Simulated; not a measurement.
**Sn_Si (+1) in a 54-atom cell of SiC (F-43m)**

Aim: the structure, spin and electronic states of Sn_Si in SiC (F-43m) with charge +1. The model is a cell of 54 host atoms with 1 Si taken out and 1 Sn put in.

Method: plane-wave PAW DFT, r2SCAN; relaxation and single points of a defect supercell at fixed charge in a uniform background.

### Step 1. Starting point

The cell holds 54 atoms: 26 Si, 27 C and 1 Sn. Cell: a = 9.242 Å, b = 9.242 Å, c = 9.242 Å, α = 60.0°, β = 60.0°, γ = 60.0°. It derives from SiC (space group F-43m). Nearest the centre at fractional (0.333, 0.667, 0.667): Sn35 at 0.00 Å, C30 at 1.89 Å, C34 at 1.89 Å, C36 at 1.89 Å, C18 at 1.89 Å, Si25 at 3.08 Å, Si23 at 3.08 Å, Si13 at 3.08 Å. The cell carries charge +1.

Known beforehand: the electronic dielectric constant, 7.06, and the static one, 10.43, computed on the host (DFPT, PBEsol, on the r2SCAN cell), and a cell off the functional's own equilibrium shifts the ionic part.

The cell's shortest repeat is 9.2 Å.

Spin is on, and the cell's moment is fixed at 1 μB.

### Step 2. Relaxing the atoms, r2SCAN

Random displacements of about 0.05 Å break the site symmetry at the start, so that the relaxation can reach a distorted minimum if there is one. Forces are taken on a 2×2×2 shifted mesh. The cell holds 1 electron fewer than the neutral one, with a uniform background that keeps it neutral on the whole. The electron count is odd, so at least one spin is unpaired; this run locks the moment at 1 μB.

The input, qp1_M1.relax/input.yaml:

```yaml
crystal:
  lattice:
    - [0.0, 6.53488873, 6.53488873]
    - [6.53488873, 0.0, 6.53488873]
    - [6.53488873, 6.53488873, 0.0]
  atoms:
    - { symbol: Si, position: [0.0, 0.0, 0.0] }
    - { symbol: C, position: [0.08333333, 0.08333333, 0.08333333] }
    - { symbol: Si, position: [0.0, 0.0, 0.33333333] }
    - { symbol: C, position: [0.08333333, 0.08333333, 0.41666667] }
    - { symbol: Si, position: [0.0, 0.0, 0.66666667] }
    - { symbol: C, position: [0.08333333, 0.08333333, 0.75] }
    - { symbol: Si, position: [0.0, 0.33333333, 0.0] }
    - { symbol: C, position: [0.08333333, 0.41666667, 0.08333333] }
    - { symbol: Si, position: [0.0, 0.33333333, 0.33333333] }
    - { symbol: C, position: [0.08333333, 0.41666667, 0.41666667] }
    - { symbol: Si, position: [0.0, 0.33333333, 0.66666667] }
    - { symbol: C, position: [0.08333333, 0.41666667, 0.75] }
    - { symbol: Si, position: [0.0, 0.66666667, 0.0] }
    - { symbol: C, position: [0.08333333, 0.75, 0.08333333] }
    - { symbol: Si, position: [0.0, 0.66666667, 0.33333333] }
    - { symbol: C, position: [0.08333333, 0.75, 0.41666667] }
    - { symbol: Si, position: [0.0, 0.66666667, 0.66666667] }
    - { symbol: C, position: [0.08333333, 0.75, 0.75] }
    - { symbol: Si, position: [0.33333333, 0.0, 0.0] }
    - { symbol: C, position: [0.41666667, 0.08333333, 0.08333333] }
    - { symbol: Si, position: [0.33333333, 0.0, 0.33333333] }
    - { symbol: C, position: [0.41666667, 0.08333333, 0.41666667] }
    - { symbol: Si, position: [0.33333333, 0.0, 0.66666667] }
    - { symbol: C, position: [0.41666667, 0.08333333, 0.75] }
    - { symbol: Si, position: [0.33333333, 0.33333333, 0.0] }
    - { symbol: C, position: [0.41666667, 0.41666667, 0.08333333] }
    - { symbol: Si, position: [0.33333333, 0.33333333, 0.33333333] }
    - { symbol: C, position: [0.41666667, 0.41666667, 0.41666667] }
    - { symbol: Si, position: [0.33333333, 0.33333333, 0.66666667] }
    - { symbol: C, position: [0.41666667, 0.41666667, 0.75] }
    - { symbol: Si, position: [0.33333333, 0.66666667, 0.0] }
    - { symbol: C, position: [0.41666667, 0.75, 0.08333333] }
    - { symbol: Si, position: [0.33333333, 0.66666667, 0.33333333] }
    - { symbol: C, position: [0.41666667, 0.75, 0.41666667] }
    - { symbol: Sn, position: [0.33333333, 0.66666667, 0.66666667] }
    - { symbol: C, position: [0.41666667, 0.75, 0.75] }
    - { symbol: Si, position: [0.66666667, 0.0, 0.0] }
    - { symbol: C, position: [0.75, 0.08333333, 0.08333333] }
    - { symbol: Si, position: [0.66666667, 0.0, 0.33333333] }
    - { symbol: C, position: [0.75, 0.08333333, 0.41666667] }
    - { symbol: Si, position: [0.66666667, 0.0, 0.66666667] }
    - { symbol: C, position: [0.75, 0.08333333, 0.75] }
    - { symbol: Si, position: [0.66666667, 0.33333333, 0.0] }
    - { symbol: C, position: [0.75, 0.41666667, 0.08333333] }
    - { symbol: Si, position: [0.66666667, 0.33333333, 0.33333333] }
    - { symbol: C, position: [0.75, 0.41666667, 0.41666667] }
    - { symbol: Si, position: [0.66666667, 0.33333333, 0.66666667] }
    - { symbol: C, position: [0.75, 0.41666667, 0.75] }
    - { symbol: Si, position: [0.66666667, 0.66666667, 0.0] }
    - { symbol: C, position: [0.75, 0.75, 0.08333333] }
    - { symbol: Si, position: [0.66666667, 0.66666667, 0.33333333] }
    - { symbol: C, position: [0.75, 0.75, 0.41666667] }
    - { symbol: Si, position: [0.66666667, 0.66666667, 0.66666667] }
    - { symbol: C, position: [0.75, 0.75, 0.75] }
  host:
    repeats: [3, 3, 3]
    atoms:
      - { symbol: Si, position: [0.0, 0.0, 0.0] }
      - { symbol: C, position: [0.25, 0.25, 0.25] }
total_charge: 1
basis:
  ecutwfc: 500
  xc_grid: 2
hamiltonian:
  xc: r2scan
  pseudopotentials: { kind: paw, paw: { folder: soft_1 } }
kpoints:
  mp_grid: { grid: [2, 2, 2], shift: [0.5, 0.5, 0.5] }
magnetization:
  spin_polarized: true
  initial_magnetization: 1
  spin_locking: { lock_magnetization: hard }
scf:
  occupations: { method: fixed }
  max_iter: 80
output:
  forces: true
  charged_corrections:
    epsilon: 7.06
    static_epsilon: 10.43
    defect_position: [0.333333, 0.666667, 0.666667]
relax:
  f_tol: 0.02
  max_steps: 80
  random_displacement: { amplitude: 0.05, seed: 3202 }
checkpoint:
  write: "../qp1_M1.relax.run"
  compress: false
  write_wavefunctions: true
  write_every: 100000
```

The run is started by

```sh
$ dft run input.yaml --threads 4 --pin off --max-ram 7536MiB --backend cpu --events-out ev --progress --plain --runs-dir out
```

Numbers of over 12 decimals in the logs are rounded to 6 here.

The program printed:

```text
[... repeated set-up lines and file paths are left out, and long positions are rounded to six places ...]
Warning: This run holds its total moment fixed (magnetization.spin_locking.lock_magnetization: hard) and mixes its density by anderson or broyden (scf.mixing.algorithm, typed or taken by auto). [...]
Engine: dft, aarch64-unknown-linux-gnu
Pseudopotentials: kind: paw
Pseudopotential: Si, paw, valence charge 4, recommended cutoff 500 eV (meta_gga), soft_1/Si.paw
Pseudopotential: C, paw, valence charge 4, recommended cutoff 500 eV (meta_gga), soft_1/C.paw
Pseudopotential: Sn, paw, valence charge 14, recommended cutoff 500 eV (meta_gga), soft_1/Sn.paw
Functional definition: r2SCAN
  parameter k0 = 0.174
  parameter k1 = 0.065
  parameter a1 = 4.9479
  exchange = r2scan_x(k0 = k0, k1 = k1, a1 = a1)
  correlation = r2scan_c
Crystal: 54 atoms, lattice volume = 558.142 Å³
Basis set: ecut = 500 eV, 14163 PW (Γ), exchange–correlation on 144×144×144 points (8 copies of the dense FFT grid, shifted against one another)
Bands: 167, of which v1, the nominal top of the filled ones, is band 113 counted from 1 (112 counted from 0)
Symmetry: 1 space group operations
k-points: 4 of 8 (time reversal used)
Non-local potential: Si, projectors of the file, l = 0: 2, l = 1: 2, l = 2: 1
Non-local potential: C, projectors of the file, l = 0: 2, l = 1: 2, l = 2: 1
Non-local potential: Sn, projectors of the file, l = 0: 2, l = 1: 2, l = 2: 2, l = 3: 1
PAW form: soft (Blöchl's): semilocal exchange-correlation on the pseudo side does not see the compensation charge
PAW frozen core: Si, regenerated for the run's functional (the file was generated under x = pbe(κ = 0.804, μ = 0.219515), c = pbe(β = 0.066725))
PAW frozen core: C, regenerated for the run's functional (the file was generated under x = pbe(κ = 0.804, μ = 0.219515), c = pbe(β = 0.066725))
PAW frozen core: Sn, regenerated for the run's functional (the file was generated under x = pbe(κ = 0.804, μ = 0.219515), c = pbe(β = 0.066725))
PAW one-centre angular grid: Si, 302 points (default); XC on 160 Gauss nodes
PAW one-centre angular grid: C, 302 points (default); XC on 219 of its mesh's 2255 points in the sphere
PAW one-centre angular grid: Sn, 590 points (default); XC on 160 Gauss nodes
Initial density: superposition of atomic densities (chi_scale 0.1, normalization cell)
Starting moments: Σ|m| = 1 μB on 54 of 54 sites
Initial wavefunctions: pseudopotential atomic-orbital guess
Functional: x = r2scan, c = r2scan; τ floored in thin density (d = 2e-4 eV/Å³)
SCF iter   1: F=—  HF=-29507.153613 eV  |F-HF|=—  |Δ(HF+E_count)|=         —  Δρ=7.43e-2 (↑7.43e-2 ↓7.26e-2)  dr2=1.49e2  dr2_τ=3.85e0  dr2_m=9.09e-3  M=1.000 μB ∫|m|=1.001 μB  β_m=1.20  ethr=3.10e-3  ⟨swp⟩=5.0  Hψ=4630  notcnv=0  defer=408
preconditioner: auto → Resta (q_TF=auto, 2.345 Å⁻¹)  ε∞=3.7  [insulator: Δε(μ)=0.004 eV  Ē_g=14.295 eV  n_scr=112 (ndim 8)  ℏωp=23.6 eV  f_vac=0.000  ε∞_Penn≈3.7]
spin=Collinear: Resta preconditioning applied to the charge; magnetization (m = ρ↑ − ρ↓) channel mixes plain (no charge-response kernel on spin).
SCF iter   2: F=—  HF=-29477.241396 eV  |F-HF|=—  |Δ(HF+E_count)|=    2.99e1  Δρ=4.28e-2 (↑4.28e-2 ↓4.24e-2)  dr2=4.87e1  dr2_τ=2.03e-1  dr2_m=4.48e-4  M=1.000 μB ∫|m|=1.142 μB  β_m=1.20  ethr=3.10e-3  ⟨swp⟩=3.0  Hψ=2312  notcnv=0  defer=414  κ⁻¹=1.0e0(r=1)
SCF iter   3: F=—  HF=-29467.911889 eV  |F-HF|=—  |Δ(HF+E_count)|=    9.33e0  Δρ=1.58e-2 (↑1.58e-2 ↓1.58e-2)  dr2=3.91e0  dr2_τ=1.79e-2  dr2_m=3.23e-4  M=1.000 μB ∫|m|=1.214 μB  β_m=1.20  ethr=3.10e-3  ⟨swp⟩=3.0  Hψ=1880  notcnv=0  defer=414  κ⁻¹=6.1e-2(r=2)
SCF iter   4: F=—  HF=-29468.307790 eV  |F-HF|=—  |Δ(HF+E_count)|=   3.96e-1  Δρ=1.05e-2 (↑1.05e-2 ↓1.05e-2)  dr2=1.39e0  dr2_τ=7.62e-3  dr2_m=3.39e-5  M=1.000 μB ∫|m|=1.177 μB  β_m=1.20  ethr=1.74e-3  ⟨swp⟩=2.9  Hψ=2024  notcnv=0  defer=413  κ⁻¹=3.2e-3(r=3)
SCF iter   5: F=—  HF=-29468.546439 eV  |F-HF|=—  |Δ(HF+E_count)|=   2.39e-1  Δρ=1.17e-3 (↑1.11e-3 ↓1.17e-3)  dr2=1.78e-2  dr2_τ=4.14e-4  dr2_m=1.58e-4  M=1.000 μB ∫|m|=1.131 μB  β_m=1.20  ethr=6.20e-4  ⟨swp⟩=3.0  Hψ=1874  notcnv=0  defer=414  κ⁻¹=6.6e-5(r=4)
SCF iter   6: F=—  HF=-29468.548203 eV  |F-HF|=—  |Δ(HF+E_count)|=   1.76e-3  Δρ=6.84e-4 (↑6.79e-4 ↓6.84e-4)  dr2=6.71e-3  dr2_τ=5.30e-5  dr2_m=8.19e-6  M=1.000 μB ∫|m|=1.153 μB  β_m=1.20  ethr=7.92e-6  ⟨swp⟩=2.0  Hψ=1702  notcnv=0  defer=420  κ⁻¹=3.6e-5(r=5)
SCF iter   7: F=—  HF=-29468.549337 eV  |F-HF|=—  |Δ(HF+E_count)|=   1.13e-3  Δρ=2.95e-4 (↑2.88e-4 ↓2.95e-4)  dr2=1.17e-3  dr2_τ=9.39e-6  dr2_m=1.39e-5  M=1.000 μB ∫|m|=1.163 μB  β_m=1.20  ethr=2.98e-6  ⟨swp⟩=2.0  Hψ=2252  notcnv=0  defer=420  κ⁻¹=5.2e-6(r=6)
SCF iter   8: F=—  HF=-29468.549735 eV  |F-HF|=—  |Δ(HF+E_count)|=   3.98e-4  Δρ=1.20e-4 (↑1.20e-4 ↓1.18e-4)  dr2=2.35e-4  dr2_τ=1.23e-6  dr2_m=2.29e-6  M=1.000 μB ∫|m|=1.156 μB  β_m=1.20  ethr=5.22e-7  ⟨swp⟩=2.1  Hψ=1813  notcnv=0  defer=420  κ⁻¹=2.1e-6(r=7)
SCF iter   9: F=—  HF=-29468.549840 eV  |F-HF|=—  |Δ(HF+E_count)|=   1.05e-4  Δρ=3.45e-5 (↑3.05e-5 ↓3.45e-5)  dr2=1.84e-5  dr2_τ=1.03e-7  dr2_m=4.39e-7  M=1.000 μB ∫|m|=1.154 μB  β_m=1.20  ethr=1.05e-7  ⟨swp⟩=2.4  Hψ=1844  notcnv=0  defer=420  κ⁻¹=2.0e-7(r=8)
SCF iter  10: F=—  HF=-29468.549835 eV  |F-HF|=—  |Δ(HF+E_count)|=   4.69e-6  Δρ=1.93e-5 (↑1.93e-5 ↓1.79e-5)  dr2=5.36e-6  dr2_τ=3.00e-8  dr2_m=6.70e-8  M=1.000 μB ∫|m|=1.154 μB  β_m=1.20  ethr=4.44e-9  ⟨swp⟩=4.0  Hψ=3665  notcnv=0  κ⁻¹=1.1e-7(r=8)
SCF iter  11: F=-29468.549832 eV  HF=-29468.549832 eV  |F-HF|=1.80e-8  |Δ(HF+E_count)|=   3.16e-6  Δρ=8.46e-6 (↑8.46e-6 ↓8.42e-6)  dr2=1.18e-6  dr2_τ=8.12e-9  dr2_m=1.52e-8  M=1.000 μB ∫|m|=1.155 μB  ethr=2.38e-9  ⟨swp⟩=3.0  Hψ=3168  notcnv=0
SCF 1 converged in 11 iterations: F = -29468.549832 eV  dr2 = 1.18e-6
  greatest PAW one-centre occupation: 0.991 electrons in one spin orbital (limit 2), on the Sn atom at site 34 (counted from 0), in its partial waves of l = 2
relax step   1: F+E_penalty+E_count = -29468.54983204 eV  Δ(F+E_penalty+E_count) = +0.000e0 eV  max|allowed force component| = 5.881e0 eV/Å  Δτ_max = 0.0000 Å  (11 SCF iters, dr2 threshold 1.00e-5 eV, accepted)
[... the SCF cycles and remarks between the steps are left out from here to the last step ...]
relax step   2: F+E_penalty+E_count = -29471.49447324 eV  Δ(F+E_penalty+E_count) = -2.945e0 eV  max|allowed force component| = 1.448e0 eV/Å  Δτ_max = 0.1676 Å  (8 SCF iters, dr2 threshold 1.00e-4 eV, accepted)
relax step   3: F+E_penalty+E_count = -29471.89639457 eV  Δ(F+E_penalty+E_count) = -4.019e-1 eV  max|allowed force component| = 1.452e-1 eV/Å  Δτ_max = 0.0455 Å  (8 SCF iters, dr2 threshold 1.00e-4 eV, accepted)
relax step   4: F+E_penalty+E_count = -29471.90000048 eV  Δ(F+E_penalty+E_count) = -3.606e-3 eV  max|allowed force component| = 2.543e-2 eV/Å  Δτ_max = 0.0072 Å  (8 SCF iters, dr2 threshold 1.32e-6 eV, accepted)
relax step   5: F+E_penalty+E_count = -29471.90016233 eV  Δ(F+E_penalty+E_count) = -1.619e-4 eV  max|allowed force component| = 5.494e-3 eV/Å  Δτ_max = 0.0012 Å  (8 SCF iters, accepted)
relax step   6: F+E_penalty+E_count = -29471.90016926 eV  Δ(F+E_penalty+E_count) = -6.926e-6 eV  max|allowed force component| = 1.170e-3 eV/Å  Δτ_max = 0.0002 Å  (4 SCF iters, accepted)
relax step   7: F+E_penalty+E_count = -29471.90016979 eV  Δ(F+E_penalty+E_count) = -5.325e-7 eV  max|allowed force component| = 5.558e-4 eV/Å  Δτ_max = 0.0001 Å  (3 SCF iters, accepted)
SCF iter   1: F=—  HF=-29471.900170 eV  |F-HF|=—  |Δ(HF+E_count)|=         —  Δρ=3.97e-6 (↑2.18e-6 ↓3.97e-6)  dr2=1.77e-7  dr2_τ=7.25e-9  dr2_m=7.53e-9  M=1.000 μB ∫|m|=1.149 μB  β_m=1.20  ethr=4.44e-10  ⟨swp⟩=4.0  Hψ=3596  notcnv=0  defer=405
SCF iter   2: F=—  HF=-29471.900170 eV  |F-HF|=—  |Δ(HF+E_count)|=   2.37e-9  Δρ=3.06e-6 (↑2.11e-6 ↓3.06e-6)  dr2=1.26e-7  dr2_τ=2.08e-10  dr2_m=1.75e-9  M=1.000 μB ∫|m|=1.149 μB  β_m=1.20  ethr=7.86e-11  ⟨swp⟩=2.9  Hψ=2249  notcnv=0  defer=405  κ⁻¹=1.0e0(r=1)
SCF iter   3: F=—  HF=-29471.900170 eV  |F-HF|=—  |Δ(HF+E_count)|=   1.83e-8  Δρ=1.45e-6 (↑1.45e-6 ↓9.44e-7)  dr2=1.83e-8  dr2_τ=2.12e-10  dr2_m=6.32e-10  M=1.000 μB ∫|m|=1.149 μB  β_m=1.20  ethr=4.44e-11  ⟨swp⟩=4.0  Hψ=3699  notcnv=0  κ⁻¹=1.1e-1(r=2)
SCF iter   4: F=—  HF=-29471.900170 eV  |F-HF|=—  |Δ(HF+E_count)|=   3.57e-9  Δρ=6.80e-7 (↑6.80e-7 ↓5.28e-7)  dr2=5.39e-9  dr2_τ=3.91e-11  dr2_m=4.87e-10  M=1.000 μB ∫|m|=1.149 μB  β_m=1.20  ethr=8.12e-12  ⟨swp⟩=3.0  Hψ=2676  notcnv=0  κ⁻¹=2.8e-2(r=3)
SCF iter   5: F=-29471.900170 eV  HF=-29471.900170 eV  |F-HF|=1.31e-10  |Δ(HF+E_count)|=   1.43e-9  Δρ=2.33e-7 (↑2.32e-7 ↓2.33e-7)  dr2=1.10e-9  dr2_τ=3.88e-12  dr2_m=2.81e-12  M=1.000 μB ∫|m|=1.149 μB  ethr=2.39e-12  ⟨swp⟩=3.0  Hψ=2968  notcnv=0
SCF 8 converged in 5 iterations: F = -29471.900170 eV  dr2 = 1.10e-9
relax step   8: F+E_penalty+E_count = -29471.90016987 eV  Δ(F+E_penalty+E_count) = -8.422e-8 eV  max|allowed force component| = 4.298e-4 eV/Å  Δτ_max = 0.0000 Å  (5 SCF iters, accepted)
NSCF: frozen V_eff on 4 k-points
the band table was solved once a step of the walk had ended and its energy, with any forces and stress, was formed, with the checks that follow a solve (7791 applications of the Hamiltonian). They found nothing against the state; [...]
iter 1 solved again at ethr=1.00e-12 eV; its pass at ethr=3.10e-3 eV (dr2=1.10e-9 eV) is discarded
SCF iter   1: F=—  HF=-29471.900170 eV  |F-HF|=—  |Δ(HF+E_count)|=         —  Δρ=2.33e-7 (↑2.32e-7 ↓2.33e-7)  dr2=1.09e-9  dr2_τ=3.86e-12  dr2_m=2.66e-12  M=1.000 μB ∫|m|=1.149 μB  β_m=1.20  ethr=1.00e-12  ⟨swp⟩=2.0  Hψ=4502  notcnv=0
SCF iter   2: F=-29471.900170 eV  HF=-29471.900170 eV  |F-HF|=7.28e-12  |Δ(HF+E_count)|=  4.00e-11  Δρ=1.81e-7 (↑1.76e-7 ↓1.81e-7)  dr2=5.78e-10  dr2_τ=1.58e-12  dr2_m=1.88e-12  M=1.000 μB ∫|m|=1.149 μB  ethr=1.00e-12  ⟨swp⟩=1.0  Hψ=1368  notcnv=0
SCF 9 converged in 2 iterations: F = -29471.900170 eV  dr2 = 5.78e-10
NSCF: frozen V_eff on 4 k-points
the band table was solved once a step of the walk had ended and its energy, with any forces and stress, was formed, with the checks that follow a solve (4944 applications of the Hamiltonian). They found nothing against the state; [...]
SCF converged after 2 iterations
Stability not checked: this state was not tested for a lower state beside it, because the mixer in use, unlike msr1, does not test its closes by its own steps (another_mixer; see scf.mixing.algorithm and scf.lower_state_search)
Magnetization: 1.0000 μB (113.0000 up, 112.0000 down)
Absolute magnetization: 1.1530 μB (∫|ρ↑−ρ↓|, with the PAW one-centre terms)
Spin contamination: 0.0012 ħ² per cell (⟨S²⟩ above its minimum at these occupations)
Per-site moments (μB) at R_I (Å): [(0.000524254, 0.776886), (0.017533, 0.776886), (0.000420078, 0.777404), [... 51 left out ...]
Free energy (F): -29471.900170 eV
Harris-Foulkes:  -29471.900170 eV  (|F-HF|=7.28e-12)
Internal energy: -29471.900170 eV  (E = F + TS)
E sigma→0 (E₀):  -29471.900170 eV
Fermi energy:    9.706319 (↑ 9.612625, ↓ 9.706319) eV
--- Per-component energies (eV) ---
  E_band       = 632.381657
  E_kinetic    = 3733.704102
  E_local      = -3906.047122  (includes V_loc(G=0)·N_el)
  E_nonlocal   = 1313.333141
  E_hartree    = 1567.036391
  E_xc         = -2794.316923
  E_vxc        = -3204.462563  (∫ρ·V_xc dr)
  E_paw        = -20616.763889  (= ΣΔE_a)
  E_vpaw       = -588.680969  (= ΣTr[D̂ρ^β])
  E_aug_tail   = 0.000483  (compensation charges beyond the density's cutoff)
  E_vtau       = 150.461805  (kinetic-family band-sum trace: ∫τ·v_τ [+ j·A + Jᵃ·Aᵃ] dr)
  E_ewald      = -8766.925519
  E_core_change = -1.920834  (= ΣΔE_core)
  E_smearing   = -0.000000  (= −TS)
  E_closure    = -0.000000  (closes the sum)
  E_deformation_potential = 18.420381  (in the stress; not in F)
  Σ components = -29471.900170   (vs F -29471.900170, Δ=0.00e0)
--- Forces (eV/Å), atoms counted from 1 ---
  atom   1  Si    -0.00006886     0.00004943    -0.00001272
  atom   2  C     -0.00000665    -0.00010170    -0.00010420
  [... 2 atoms left out ...]
  atom   5  Si    -0.00010131     0.00011152    -0.00002055
  [... 7 atoms left out ...]
  atom  13  Si    -0.00017811     0.00035070     0.00001900
  [... 4 atoms left out ...]
  atom  18  C      0.00024395    -0.00026381    -0.00021881
  [... 4 atoms left out ...]
  atom  23  Si    -0.00013537     0.00007371    -0.00002442
  [... 6 atoms left out ...]
  atom  30  C      0.00041260    -0.00036043     0.00005713
  atom  31  Si    -0.00022705     0.00013220    -0.00010845
  [... 2 atoms left out ...]
  atom  34  C      0.00025830    -0.00025235    -0.00008177
  atom  35  Sn    -0.00024791     0.00028664     0.00001338
  atom  36  C      0.00017317    -0.00015402    -0.00006622
  [... 16 atoms left out ...]
  atom  53  Si    -0.00012228     0.00008234    -0.00012460
  [... 1 atom left out ...]
  max |Σ_I F_I| component: 4.06e-3 eV/Å
--- Charged-cell corrections in eV (Makov–Payne, q = +1.000 e, ε = 10.430) ---
  F (periodic)     = -29471.900170  (uncorrected; the corrections below are reported, never added to it)
  E_corr1          = +0.242156  (monopole, q²α_M/2εL)
  F Makov-Payne    = -29471.658014  (F + E_corr1; no measured alignment; for a localised charge, not one spread in a band: unchecked)
  no potential alignment in this run, which stands beside a crystal: run the host's input off dft write-host-input, and read the two finished runs by dft place-levels (neither reads a slab, a wire or a sheet, whose cell leaves a vacuum)
--- Band table (eV; the first three rows and the last of 8) ---
  k-point 0 ↑: bands = ["-11.6446", "-11.6390", "-11.6277", "-11.4388", [... 159 left out ...] "18.3114", "18.3200", "18.6161", "18.7839"]
  k-point 1 ↑: bands = ["-11.6446", "-11.6390", "-11.6277", "-11.4388", [... 159 left out ...] "18.2829", "18.3323", "18.3485", "18.6001"]
  [... further k-points left out ...]
--- Relaxed structure (8 steps of the walk, 8 accepted, 0 SCFs on fresh bases) ---
  F+E_penalty+E_count = -29471.90016987 eV   max|allowed force component| = 4.298e-4 eV/Å
  atoms:
    - { symbol: Si, position: [0.000557, 0.000369, -0.000284] }
    - { symbol: C, position: [0.083873, 0.083521, 0.082837] }
    [... 2 atoms left out ...]
    - { symbol: Si, position: [-0.003021, 0.003518, 0.666692] }
    [... 7 atoms left out ...]
    - { symbol: Si, position: [-0.002656, 0.666998, 0.002988] }
    [... 4 atoms left out ...]
    - { symbol: C, position: [0.059016, 0.758390, 0.757361] }
    [... 4 atoms left out ...]
    - { symbol: Si, position: [0.334328, 0.003131, 0.666902] }
    [... 6 atoms left out ...]
    - { symbol: C, position: [0.425653, 0.391606, 0.757429] }
    - { symbol: Si, position: [0.334393, 0.667424, 0.002479] }
    [... 2 atoms left out ...]
    - { symbol: C, position: [0.425805, 0.758610, 0.390081] }
    - { symbol: Sn, position: [0.334002, 0.666942, 0.666295] }
    - { symbol: C, position: [0.425234, 0.758084, 0.757184] }
    [... 16 atoms left out ...]
    - { symbol: Si, position: [0.670184, 0.667329, 0.666872] }
    [... 1 atom left out ...]
```

Elapsed: 7.2 min, on 4 threads of Arm Neoverse V1, shared host; peak memory 3.4 GiB; 28 min of CPU time.

The steps of the relaxation:

```csv
step,energy less that of the first step (eV),largest force component (eV/Å)
1,0.0000,5.8810
2,-2.9446,1.4478
3,-3.3466,0.1452
4,-3.3502,0.0254
5,-3.3503,0.0055
6,-3.3503,0.0012
7,-3.3503,0.0006
8,-3.3503,0.0004
```

The atoms that moved most (Å, from the sites as typed, ahead of the random displacement, the mean shift of all atoms taken out):

```csv
atom,dx,dy,dz,length
C34,-0.116,-0.115,0.111,0.197
C30,-0.114,0.106,-0.110,0.191
C18,0.105,-0.112,-0.109,0.188
C36,0.101,0.102,0.103,0.177
Si33,-0.023,-0.024,0.004,0.034
Si29,-0.022,0.005,-0.024,0.033
Si17,0.006,-0.022,-0.024,0.033
Si53,0.007,0.023,0.022,0.033
```

The largest force component ends at 0.0004 eV/Å, within the tolerance of 0.02 eV/Å. The energy fell by 3.35 eV, counted from the randomly displaced start.

Neighbours of Sn35 at the end:

```csv
atom,distance (Å)
C36,2.062
C18,2.075
C30,2.078
C34,2.084
Si31,3.111
Si25,3.111
Si23,3.111
Si53,3.111
Si13,3.111
Si21,3.112
Si51,3.112
Si5,3.113
Si47,3.113
Si17,3.115
Si29,3.115
Si33,3.115
```

(Continued in part 2 of 2.)

[Logs are printed without paths, hosts, clocks, repeated set-up lines and the standing remarks that a program may print on its own settings, such as how far it seeks lower states.]

[Hosts, paths, dates, database ids (printed as entryN), source tags and the programs' standing remarks are cut or masked in the printed files.]

[A defect's name tells the site on which it was built; relaxed atoms can leave that site.]

[For some hosts the program warned that the k-mesh of the response run may be too coarse for force constants and the static dielectric constant; such warnings are not shown here.]
